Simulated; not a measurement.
# Electronic dielectric constant of orthorhombic BaH₂ from Penn's one-gap model

## Problem

The electronic dielectric constant of barium hydride fixes its refractive index well below the absorption edge and the fast part of the screening around a charged defect. Penn's model estimates it from the density of valence electrons and one average gap. A tempting choice for that gap is the photon energy at which the absorptive part $\varepsilon_2$ is highest.

The crystal is the orthorhombic phase, space group Pnma, with four formula units in the cell and the field along Cartesian $z$. The cell is a measured one; starting structures of one or more of the runs came from the Crystallography Open Database. The spectrum and gaps are computed in the local-density approximation (LDA).

| quantity | symbol | value | unit | origin |
| --- | --- | --- | --- | --- |
| volume of the cell | $V$ | 222.5 | Å³ | from the cell |
| valence electrons in the cell: 4 Ba × 2 + 8 H × 1 | $N$ | 16 | – | counted from the periodic table |
| origin of the cell | $\text{cell}$ | measured (diffraction) | – | structure |
| k-point mesh of the calculation | $\mathbf{k}$ | 4×6×4 | – | setting of the run |
| Gaussian broadening of the spectrum | $\sigma$ | 0.2 | eV | setting of the run |
| photon energy of the highest peak of ε₂ (field along Cartesian z) | $E_2$ | 3.700 | eV | computed [1] |
| least direct gap | $E_{g}^{dir}$ | 3.170 | eV | computed [2] |
| electronic dielectric constant, sum over all computed transitions (field along Cartesian z) | $\varepsilon_\infty$ | 4.945 | – | computed [1] |
| electrons that the computed ε₂ holds by the f-sum, a count that ends with the computed bands | $N_{f}$ | 48.4 | – | computed [1] |
| electrons treated explicitly in the calculation (semicore included) | $N_{calc}$ | 48 | – | computed [1] |

[1] Computed: unnamed code, independent-particle optics on LDA, plane waves, PAW; PAW set soft_1.

[2] Computed: unnamed code, DFT, LDA, plane waves, PAW; PAW set soft_1.

Constants: $\hbar^2/2m_0$ = 3.81 eV Å²; $e^2/4\pi\varepsilon_0$ = 14.4 eV Å.

1. Derive the one-oscillator formula from the Kramers-Kronig relation and the f-sum rule, and find how a nearly-free-electron gap on a spherical zone boundary modifies it.
2. Evaluate the dielectric constant with the gap placed at the highest peak of $\varepsilon_2$.
3. Find the gap that reproduces the computed $\varepsilon_\infty$, first with one oscillator and then with Penn's factor.
4. Decide what causes the difference between the model and the full calculation.

## Solution

### From the spectrum to one gap

At zero frequency the Kramers-Kronig relation reads

$$\varepsilon_1(0)=1+\frac{2}{\pi}\int_0^\infty\frac{\varepsilon_2(\omega)}{\omega}\,d\omega ,$$

and the f-sum rule fixes the total strength of the valence electrons:

$$\int_0^\infty\omega\,\varepsilon_2(\omega)\,d\omega=\frac{\pi}{2}\,\omega_p^2 .$$

The first approximation is to put all this strength at one energy $E_P$. Then

$$\varepsilon=1+\left(\frac{\hbar\omega_p}{E_P}\right)^2 .$$

For a real spectrum, $1/E_P^2$ is therefore the mean of $1/E^2$ over the transitions, weighted by oscillator strength.

Penn's model takes nearly free electrons that fill a sphere of radius $k_F$, with a gap $E_P$ on its surface. A state $\mathbf{k}$ couples to $\mathbf{k}-2k_F\hat{\mathbf{k}}$. The free-electron energies of the two differ by $\Delta=4E_F(1-k/k_F)$, so the transition energy is $E=\sqrt{\Delta^2+E_P^2}$. The momentum matrix element is $\hbar k_FE_P/E$ along $\hat{\mathbf{k}}$. Averaged over directions, the oscillator strength is

$$f=\frac{4E_F}{3}\,\frac{E_P^2}{E^3}.$$

With $s=\Delta/E_P$ and $x=E_P/4E_F$, the average of $f/E^2$ over the sphere becomes

$$\left\langle\frac{f}{E^2}\right\rangle\approx\frac{1}{E_P^2}\int_0^\infty\frac{(1-xs)^2}{(1+s^2)^{5/2}}\,ds=\frac{2}{3E_P^2}\left(1-x+\frac{x^2}{2}\right),$$

where the upper limit $1/x$ has been replaced by infinity because $x$ is small. Penn's customary formula is an interpolation that sets the leading factor $2/3$ to one and has a slightly different last term:

$$\varepsilon_{\mathrm{Penn}}=1+A\left(\frac{\hbar\omega_p}{E_P}\right)^2,\qquad A=1-x+\frac{x^2}{3}.$$

The different last term changes $A$ by less than one percent here. The factor $2/3$ matters, and part 4 returns to it.

### Electron density and free-electron energies

The density is

$$n=\frac{N}{V}=\frac{16}{222.5\ \text{Å}^3}=0.07191\ \text{Å}^{-3}.$$

The plasma energy follows from

$$(\hbar\omega_p)^2=8\pi n\,\frac{e^2}{4\pi\varepsilon_0}\,\frac{\hbar^2}{2m_0},$$

$$\hbar\omega_p=\sqrt{8\pi\times0.07191\ \text{Å}^{-3}\times14.4\ \text{eV Å}\times3.81\ \text{eV Å}^2}=9.958\ \text{eV}.$$

The lengths cancel under the root and leave eV². The Fermi wavenumber and energy are

$$k_F=(3\pi^2n)^{1/3}=(3\pi^2\times0.07191\ \text{Å}^{-3})^{1/3}=1.286\ \text{Å}^{-1},$$

$$E_F=\frac{\hbar^2k_F^2}{2m_0}=3.81\ \text{eV Å}^2\times(1.286\ \text{Å}^{-1})^2=6.301\ \text{eV}.$$

### Dielectric constant with the gap at the peak

Setting $E_P=E_2=3.700$ eV gives

$$x=\frac{3.700}{4\times6.301}=0.1468,$$

$$A=1-0.1468+\frac{0.1468^2}{3}=0.8604.$$

One oscillator gives

$$\varepsilon_{1\mathrm{osc}}=1+\left(\frac{9.958}{3.700}\right)^2=8.243,$$

and Penn's formula gives

$$\varepsilon_{\mathrm{Penn}}=1+0.8604\left(\frac{9.958}{3.700}\right)^2=7.232.$$

The field direction enters only through the position of the peak; the model itself is isotropic.

### The gap that reproduces the full calculation

Inverting the one-oscillator formula gives

$$E_P=\frac{\hbar\omega_p}{\sqrt{\varepsilon_\infty-1}}=\frac{9.958\ \text{eV}}{\sqrt{4.945-1}}=5.014\ \text{eV},$$

$$\frac{E_P}{E_g^{dir}}=\frac{5.014}{3.170}=1.58.$$

With Penn's factor kept, the gap is smaller by $\sqrt{A}$, where $A$ must belong to the new gap. Starting from 5.0 eV and repeating the correction, always multiplying the one-oscillator value by the latest $\sqrt{A}$, settles near 4.6 eV. This is the gap that Penn's formula needs.

| step | symbol | value | unit |
| --- | --- | --- | --- |
| valence-electron density | $n$ | 0.07191 | 1/Å³ |
| free-electron plasma energy | $\hbar\omega_p$ | 9.958 | eV |
| Fermi wavenumber of the valence electrons | $k_F$ | 1.286 | 1/Å |
| free-electron Fermi energy | $E_F$ | 6.301 | eV |
| ratio of gap to four Fermi energies | $x$ | 0.1468 | – |
| Penn's correction factor | $A$ | 0.8604 | – |
| one-oscillator estimate | $\varepsilon_{1\mathrm{osc}}$ | 8.243 | – |
| Penn's estimate | $\varepsilon_{\mathrm{Penn}}$ | 7.232 | – |
| average gap that reproduces the computed dielectric constant with one oscillator | $E_P$ | 5.014 | eV |
| that average gap over the least direct gap | $E_P/E_g^{dir}$ | 1.58 | – |

| quantity | this estimate | held against | unit | estimate less reference |
| --- | --- | --- | --- | --- |
| dielectric constant by Penn's model, against the sum over all computed transitions (independent particles, no local fields) | 7.232 | 4.945 (a) | – | +2.29 (+46 %) |
| dielectric constant by Penn's model, against the self-consistent response to a static field (local fields and exchange-correlation kernel included) | 7.232 | 4.703 (b) | – | +2.53 (+54 %) |
| average gap against the position of the highest ε₂ peak | 5.014 | 3.700 (a) | eV | +1.31 (+36 %) |

(a) Full calculation, as in [1].

(b) Full calculation: unnamed code, dielectric response by perturbation theory, LDA, plane waves, PAW; PAW set soft_1.

### Why the peak gives too large a constant

The main reference is a sum over independent-particle transitions, without local fields. Penn's estimate exceeds it by 2.29, or 46 %. Peak and reference come from the same band structure, so this tests the one-gap shape of the spectrum and not the LDA.

**Strength above the peak.** The derivation shows that even in Penn's own model the transitions spread upwards from $E_P$, which is where the factor $2/3$ comes from. Restoring it lowers the estimate to about 5.2 and removes most of the excess. The gap needed then falls to about 3.8 eV, close to the peak. That much strength lies above the peak in BaH₂ follows from the computed constant itself. With the strength of all 16 electrons at or below 3.700 eV, $\varepsilon-1$ would be at least 7.243; the computed 3.945 leaves room there for little more than half of it. That the spread has the shape of Penn's model is not shown: the valence electrons sit on hydride ions and are far from free.

**Position of the peak.** On a finite mesh with narrow broadening, the highest point of $\varepsilon_2$ can move by some tenths of an eV. Since $\varepsilon-1$ varies roughly as $E_P^{-2}$, a shift of 0.3 eV changes Penn's estimate by about one. Sampling could explain part of the excess, but the whole would need a shift of about 0.9 eV.

**The barium 5p shell.** These electrons are in the reference but not in $N$. If all six per barium atom respond at roughly 15 eV, they add about 0.7 to the reference. Their omission should make the model too low, so it cannot explain the excess. It also makes the fitted gap an effective energy, roughly half an eV below that of the hydride electrons alone.

The close result with the factor $2/3$ is thus partly fortunate, because the missing 5p response and the effect of the uncertain peak position can each exceed the remaining difference.

The self-consistent response, with local fields and the exchange-correlation kernel, gives 4.703. It lies only about 0.24 below the transition sum, so these effects are unlikely to change the verdict, although that run warns that its reference bands are not vouched for.

For the real crystal there is a further doubt: LDA transition energies lie too low. Raising the peak by 1 eV, a plausible error for an ionic insulator, would lower Penn's estimate by more than two.

### A neighbouring quantity

The same Kramers-Kronig relation at non-zero frequency gives the rise of the refractive index towards the absorption edge. This rise weights low-energy transitions more heavily than the static constant does. For a fixed number of electrons, a single oscillator fitted to their static response makes the rise too weak if their strength is spread. The dispersion could therefore test the spread, once the 5p part, which adds to the static constant but hardly to the rise, has been taken out.

Wall times in the study that this comes from, which may hold more runs than are used here (LDA, BaH2, 12 atoms, k-mesh 4×6×4, cutoff 420 eV), all on 1 × NVIDIA H100 80GB HBM3 (shared by up to 6 runs) with 3 threads of AMD EPYC 7R13 (Zen 3), shared host:

| run | wall time |
| --- | --- |
| SCF and bands | 10 s |
| SCF and optical response | 75 s |
| dielectric response | 46 s |
